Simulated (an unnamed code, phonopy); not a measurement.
Computed results, one entry a study.

```json
{"subject": "Quasi-harmonic thermodynamics of RbBr (Fm-3m)", "lattice_ang": [[0.0, 3.4623, 3.4623], [3.4623, 0.0, 3.4623], [3.4623, 3.4623, 0.0]], "atoms": [["Rb", 0.0, 0.0, 0.0], ["Br", 0.5, 0.5, 0.5]], "method": "DFT r2SCAN, scalar-relativistic, plane waves, PAW", "program": "unnamed code and phonopy 4.10.0", "settings_of_one_run": "cutoff 580 eV, 8×8×8 k-mesh, fixed occupations, highest temperature 500 K, menu sort level, 2×2×2 q-mesh", "cost": "4 runs, 45 min in all on 4 threads of Arm Neoverse N1, shared host (the runs of this entry)", "notes": "The database entry behind the starting cell differs from later determinations by our own check (about 0.5 % short). The program’s warnings: thermal expansion settings.", "results": {"settings_of_these_figures": "r2SCAN, 580 eV, k 8×8×8, q 2×2×2", "volume_expansion_coefficient_at_298_k": "140.0 1e-6/K", "c_p_at_298_k": "26.40 J/mol-atom/K", "entropy_at_298_k": "55.17 J/mol-atom/K", "isothermal_bulk_modulus_at_298_k": "11.13 GPa", "grueneisen_parameter_at_298_k": "1.635", "volume_at_298_k": "43.09 Å³/atom", "principal_linear_expansion_coefficients_at_298_k": "46.65, 46.65, 46.65 1e-6/K"}}
```

[Logs are printed without paths, hosts, clocks, repeated set-up lines and the standing remarks that a program may print on its own settings, such as how far it seeks lower states.]

[Hosts, paths, dates, database ids (printed as entryN), source tags and the programs' standing remarks are cut or masked in the printed files.]

[A step with changed settings may run another functional than the one named; its input shows which.]
